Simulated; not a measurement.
# P_O in SnO2 (P4_2/mnm): charge-transition levels and formation energies

Charge states of P_O in SnO2 (P4_2/mnm), set against the band edges. Model: a cell of 72 host atoms with 1 O taken out and 1 P put in.

Calculated with an electronic-structure code; place-levels on r2SCAN runs: charge-transition levels and formation energies with image-charge correction and potential alignment at the atomic sites; PAW set soft_1.

**What experiment says.**

“Tunable Transparent Conductors Based on SnO2: Theoretical and Experimental Studies of Codoping” (2024, pmc:11656248) quotes from earlier work for SnO2, rutile (undoped SnO2, value from earlier experiment): band gap (band gap of undoped SnO2, quoted experimental value) about 3.6 eV [Literature value quoted in passing in the theory part as a benchmark; sample form …].

This is a report of a sequence of runs, with most program output left out.

## 1. The starting structure

The cell holds 72 atoms: 24 Sn, 47 O and 1 P. Its edges and angles: a = 9.516 Å, b = 9.516 Å, c = 9.602 Å, α = 90.0°, β = 90.0°, γ = 90.0°. It derives from SnO2 (space group P4_2/mnm). Nearest the centre at fractional (0.403, 0.597, 0.500): P28 at 0.00 Å, Sn25 at 2.06 Å, Sn62 at 2.07 Å, Sn68 at 2.07 Å, O45 at 2.61 Å, O65 at 2.92 Å, O71 at 2.92 Å, O30 at 2.92 Å.

Coordinates:

Known beforehand: the electronic dielectric constant, (4.60, 4.60, 4.91), and the static one, (13.48, 13.48, 10.42), from a response run on this crystal (DFPT, PBEsol) at that run's own cell.

The cell's shortest repeat is 9.5 Å.

## 2. Charge states

A transition level is the Fermi level at which two charge states cost the same, so each charge needs its own total energy, at its own relaxed structure.

Each atom starts 0.05 Å or so off its site in a random direction: a symmetric start keeps its symmetry, and would miss off-centre moves and Jahn–Teller distortions. Forces are taken at one point at (¼, ¼, ¼). The cell holds 1 electron more than the neutral one, with a uniform background that keeps it neutral on the whole.

The sampling was tested on the host first: at the k-points planned (1x1x1 shifted 0.25 0.25 0.25) its energy lies 0.000 eV an atom from the dense-mesh value, under the bound of 0.02 eV set for this test; that bounds the host's error, not the defect's.

One of the inputs; charge, spin and start change from state to state.

qm1.relax/input.yaml reads:

```yaml
crystal:
  lattice:
    - [4.75775154, 0.0, 0.0]
    - [0.0, 4.75775154, 0.0]
    - [0.0, 0.0, 3.20068146]
  atoms:
    - { symbol: Sn, position: [0.5, 0.5, 0.5] }
    - { symbol: Sn, position: [0.0, 0.0, 0.0] }
    - { symbol: O, position: [0.19405723, 0.80594277, 0.5] }
    - { symbol: O, position: [0.80594277, 0.19405723, 0.5] }
    - { symbol: O, position: [0.30594277, 0.30594277, 0.0] }
    - { symbol: O, position: [0.69405723, 0.69405723, 0.0] }
  supercell: [2, 2, 3]
  defects: [{ substitution: { at: 27, symbol: P } }]
total_charge: -1
basis:
  ecutwfc: 500
  xc_grid: 2
hamiltonian:
  xc: r2scan
  pseudopotentials: { kind: paw, paw: { folder: soft_1 } }
kpoints:
  mp_grid: { grid: [1, 1, 1], shift: [0.25, 0.25, 0.25] }
scf:
  occupations: { method: fixed }
  max_iter: 60
output:
  forces: true
  charged_corrections: { epsilon: [4.6, 4.6, 4.91], static_epsilon: [13.48, 13.48, 10.42] }
relax:
  f_tol: 0.02
  max_steps: 80
  random_displacement: { amplitude: 0.05, seed: 4368 }
checkpoint:
  write: "../qm1.relax.run"
  compress: false
  write_wavefunctions: true
  write_every: 100000
```

Started as:

```sh
$ dft run input.yaml --threads 4 --pin off --max-ram 15073MiB --backend cpu --events-out ev --progress --plain --runs-dir out
```

Defect states can disperse in a cell of this size, so the energy is taken again at a 2×2×2 shifted mesh, on the relaxed structure.

The run of this state that the levels use, under r2SCAN:

qm1.point/input.yaml reads:

```yaml
crystal:
  checkpoint: "../qm1.relax.run"
  host: checkpoint
total_charge: -1
basis:
  ecutwfc: 500
  xc_grid: 2
hamiltonian:
  xc: r2scan
  pseudopotentials: { kind: paw, paw: { folder: soft_1 } }
kpoints:
  mp_grid: { grid: [2, 2, 2], shift: [0.5, 0.5, 0.5] }
scf:
  occupations: { method: fermi_dirac, width: 0.01 }
  max_iter: 60
output:
  forces: true
  eigenvalues: true
  charged_corrections:
    epsilon: [4.6, 4.6, 4.91]
    static_epsilon: [13.48, 13.48, 10.42]
    defect_position: [0.402971, 0.597029, 0.5]
  eigenstates: { localisation: true }
  populations: true
  band_densities: [{ bands: [v1, v1] }, { bands: [c1, c1] }]
  write_density: true
  write_potential: true
  volumetric_format: npy
checkpoint:
  read: "../qm1.relax.run"
  write: "../qm1.point.run"
  compress: false
  write_wavefunctions: false
  write_every: 100000
```

Relaxations under r2SCAN at one point at (¼, ¼, ¼); times on 4 threads of Intel Xeon Platinum 8559C (Emerald Rapids), shared host:

```csv
charge,moment (μB),occupations,outcome,steps,largest displacement against the far atoms (Å),time
−1,0,fixed,converged,8,0.70,2.5 min
0,1,fixed,converged,17,0.34,10 min
+1,0,fixed,converged,17,0.90,5 min
+1,2,fixed,converged,12,0.73,9.8 min
```

Single points under r2SCAN at a 2×2×2 shifted mesh; times on 4 threads of Intel Xeon Platinum 8559C (Emerald Rapids), shared host:

| charge | moment (μB) | occupations | outcome | time |
| --- | --- | --- | --- | --- |
| −1 | 0 | fermi-dirac | converged | 2 min |
| 0 | 1 | fermi-dirac | converged | 4.2 min |
| +1 | 0 | fermi-dirac | converged | 1.8 min |
| +1 | 2 | fermi-dirac | converged | 3.8 min |

Distances (Å) from P28 to the nearest atoms after relaxation with r2SCAN:

```csv
charge,moment (μB),1.,2.,3.,4.,5.,6.
−1,0,Sn 2.32,Sn 2.35,Sn 2.35,O 2.78,O 2.79,O 2.84
0,1,Sn 2.31,Sn 2.35,Sn 2.35,O 2.84,O 2.89,O 2.89
+1,0,O 1.70,Sn 2.35,Sn 2.47,Sn 2.47,O 2.76,O 2.76
+1,2,Sn 2.35,Sn 2.43,O 2.52,Sn 2.54,O 2.64,O 2.68
```

## 3. place-levels, r2SCAN

A charged cell interacts with its images and the background, and its potential has another zero than the host's. place-levels removes the first by a point-charge model, screened by the static dielectric constant since the ions have relaxed around the charge, and the second by comparing potentials at atoms far from the defect.

The host is a run of the defect-free crystal in the same cutoffs, grids and k-points, so that basis and sampling errors cancel in part in the differences. The host is run in a cell of 6 atoms on a matching mesh. Its band edges are searched through the zone by a band path, so the gap is smaller than, or equal to, that on the mesh. Chemical potentials are energies per atom of O (O2 molecule) and P (black phosphorus), run with the same functional and cutoff.

levels.point.yaml reads:

```yaml
host:
  run: host.point.run
states: [qm1.point.run, q0_M1.point.run, qp1.point.run, qp1_M2.point.run]
geometry_from:
  qm1.point.run: qm1.relax.run
  q0_M1.point.run: q0_M1.relax.run
  qp1.point.run: qp1.relax.run
  qp1_M2.point.run: qp1_M2.relax.run
  host.point.run: host.relax.run
chemical_potentials:
  O:
    energy: -565.989614
    dataset: <sha256 of the dataset>
  P:
    energy: -759.166194
    dataset: "<sha256 of the dataset>"
epsilon: [4.6, 4.6, 4.91]
static_epsilon: [13.48, 13.48, 10.42]
vertical:
  - { from: qm1.point.run, to: qm1.point_neutral.run }
  - { from: qp1.point.run, to: qp1.point_neutral.run }
  - { from: qp1_M2.point.run, to: qp1_M2.point_neutral.run }
```

Started as:

```sh
$ dft place-levels levels.point.yaml -- --threads 4 --pin off --max-ram 15073MiB
```

Wall time 0.54 s (4 threads of Intel Xeon Platinum 8559C (Emerald Rapids), shared host).

Levels between the charges placed, in eV above the valence top:

```
        gap (eV)  (+1/0)  (0/−1)
r2SCAN      1.80    1.89    2.06
```

Corrections by state:

| charge | moment (μB) | image terms and alignment (eV) | band filling (eV) | ε used | over the lowest of its charge, as the program ranks them, band filling apart (eV) |
| --- | --- | --- | --- | --- | --- |
| +1 | 0.0 | 0.298 | - | principal values (10.42, 13.48, 13.48) | 0.000 |
| 0 | 1.0 | 0.000 | - | - | 0.000 |
| −1 | 0.0 | -0.031 | - | principal values (10.42, 13.48, 13.48) | 0.000 |
| +1 | 2.0 | 0.326 | - | principal values (10.42, 13.48, 13.48) | 1.212 |

The charged structures listed were also run neutral, and place-levels reads from each pair, by the potential or the spins, how wide the charge is by which they differ; that can be the carrier of either run.

```csv
charge,rms radius (Å),spread where it is widest against the cell (Å),wide from (Å),reading
+1,5.3,3.17,1.65,wide
−1,1.7,1.14,1.65,narrow
```

The neutral runs of these pairs need not share the spin of the lowest neutral state, and very wide values only mean spread over the cell.

From the program's caveats on the states, each cut to its opening words:

- charge +1: it parts from the run at its places by a charge that spreads by about 3.2 Å along one vector (1.6 Å or more is wide), by its potential at epsilon [4.6, 4.6, [...]
- charge +1: its alignment with the host at atomic sites is doubtful: the mean over the far sites moves by -0.0509 eV from their farther parts to their nearer, more than [...]
- charge +1: its displacements don't fall off away from the defect: farther atoms stand 0.051 Å off the host's places
- charge 0 (1 μB), +1 (2 μB): its displacements don't fall off away from the defect: farther atoms stand 0.049 Å off the host's places
- charge 0 (1 μB), +1 (2 μB): flagged: stability check not made
- charge −1: its displacements don't fall off away from the defect: farther atoms stand 0.044 Å off the host's places

The host's formation energy from the elements is -1.867 eV per atom; it sets how far the chemical potentials can move.

Formation energies (eV), O-rich (Δμ(O) = 0.00 eV, Δμ(Sn) = -5.60 eV, Δμ(P) = 0.00 eV):

```
charge  Fermi level at the valence top  at the conduction bottom
    +1                            5.14                      6.94
     0                            7.03                      7.03
    −1                            9.09                      7.30
```

Formation energies (eV), Sn-rich (Δμ(Sn) = 0.00 eV, Δμ(O) = -2.80 eV, Δμ(P) = 0.00 eV):

| charge | Fermi level at the valence top | at the conduction bottom |
| --- | --- | --- |
| +1 | 2.34 | 4.14 |
| 0 | 4.23 | 4.23 |
| −1 | 6.29 | 4.50 |

## 4. Effect of the sampling

The relaxations' own energies give the levels at their sampling, for comparison.

levels.relax_mesh.yaml reads:

```yaml
host:
  run: host.relax.run
states: [qm1.relax.run, q0_M1.relax.run, qp1.relax.run, qp1_M2.relax.run]
chemical_potentials:
  O:
    energy: -565.989614
    dataset: <sha256 of the dataset>
  P:
    energy: -759.166194
    dataset: "<sha256 of the dataset>"
```

Started as:

```sh
$ dft place-levels levels.relax_mesh.yaml -- --threads 4 --pin off --max-ram 15073MiB
```

Elapsed: 0.17 s, on 4 threads.

Levels between neighbouring charges, in eV above the valence top:

```
                        gap (eV)  (+1/0)  (0/−1)
one point at (¼, ¼, ¼)      1.80    1.88    2.05
  a 2×2×2 shifted mesh      1.80    1.89    2.06
```

Going from one point at (¼, ¼, ¼) to a 2×2×2 shifted mesh moves the levels that carry no band-filling term by up to 0.01 eV and formation energies against the elements by up to 0.01 eV.

## 5. Results

| Item | Value |
| --- | --- |
| gap of the host | 1.80 eV (r2SCAN) |
| level (plus 1/0) | 1.89 eV above the valence top, past the conduction bottom |
| level (0/minus 1) | 2.06 eV above the valence top, past the conduction bottom |
| lowest of the charges placed, just above the valence top (0.02 eV) | +1 |
| lowest of the charges placed, just below the conduction bottom (0.02 eV) | +1 |
| lowest formation energy at mid-gap of the charges run, O-rich | 6.04 eV |
| lowest formation energy at mid-gap of the charges run, Sn-rich | 3.24 eV |

Of the charges placed (−1, 0 and +1), +1 is the lowest from 0.02 eV above the valence top to 0.02 eV below the conduction bottom, a gap of 1.80 eV. (+1/0) lies 0.09 eV from a band edge, less than the doubt on such levels. Charges above +1 were not placed, so these runs say nothing of levels that involve them. States placed: +1 at 0 μB and 2 μB; 0 at 1 μB; −1 at 0 μB. Other spin states or structures, where not listed, weren't placed. At charge +1 the atom put in ends up to 0.9 Å from its starting place, so the name tells the start alone and the levels can join different sites. P is taken at its element; compounds, which aren't counted here, bound the chemical potentials and would shift these formation energies. Going from one point at (¼, ¼, ¼) to a 2×2×2 shifted mesh moves the levels that carry no band-filling term by up to 0.01 eV and formation energies against the elements by up to 0.01 eV. The program doubts the alignment of potentials for at least one state, a sign that the cell is small. Limits: r2SCAN makes the gap too small and tends to spread out bound carriers; where a gas molecule sets a chemical potential or the host's formation energy, its binding is uncorrected; spin–orbit coupling, which can matter with heavy atoms, is left out.

Comparison with the measured values:

```
                             quantity  measured           r2SCAN
band gap (least gap of the host) (eV)       3.6  1.80 (-1.80 eV)
```

Measured values from pmc:11656248 (2024).

How well it matches: The band gap is off by -1.80 eV. Local and semilocal functionals usually give gaps below the measured ones. Spin-orbit coupling, left out here, can change the gap with such heavy elements. Zero-point and thermal motion shift the measured gap.

[Logs are printed without paths, hosts, clocks, repeated set-up lines and the standing remarks that a program may print on its own settings, such as how far it seeks lower states.]

[Hosts, paths, dates, database ids (printed as entryN), source tags and the programs' standing remarks are cut or masked in the printed files.]

[Where a table of states has a column of steps, it counts the stored structures, which are thinned; the runs took as many ionic steps or more.]

[A defect's name tells the site on which it was built; relaxed atoms can leave that site.]

[For some hosts the program warned that the k-mesh of the response run may be too coarse for force constants and the static dielectric constant; such warnings are not shown here.]
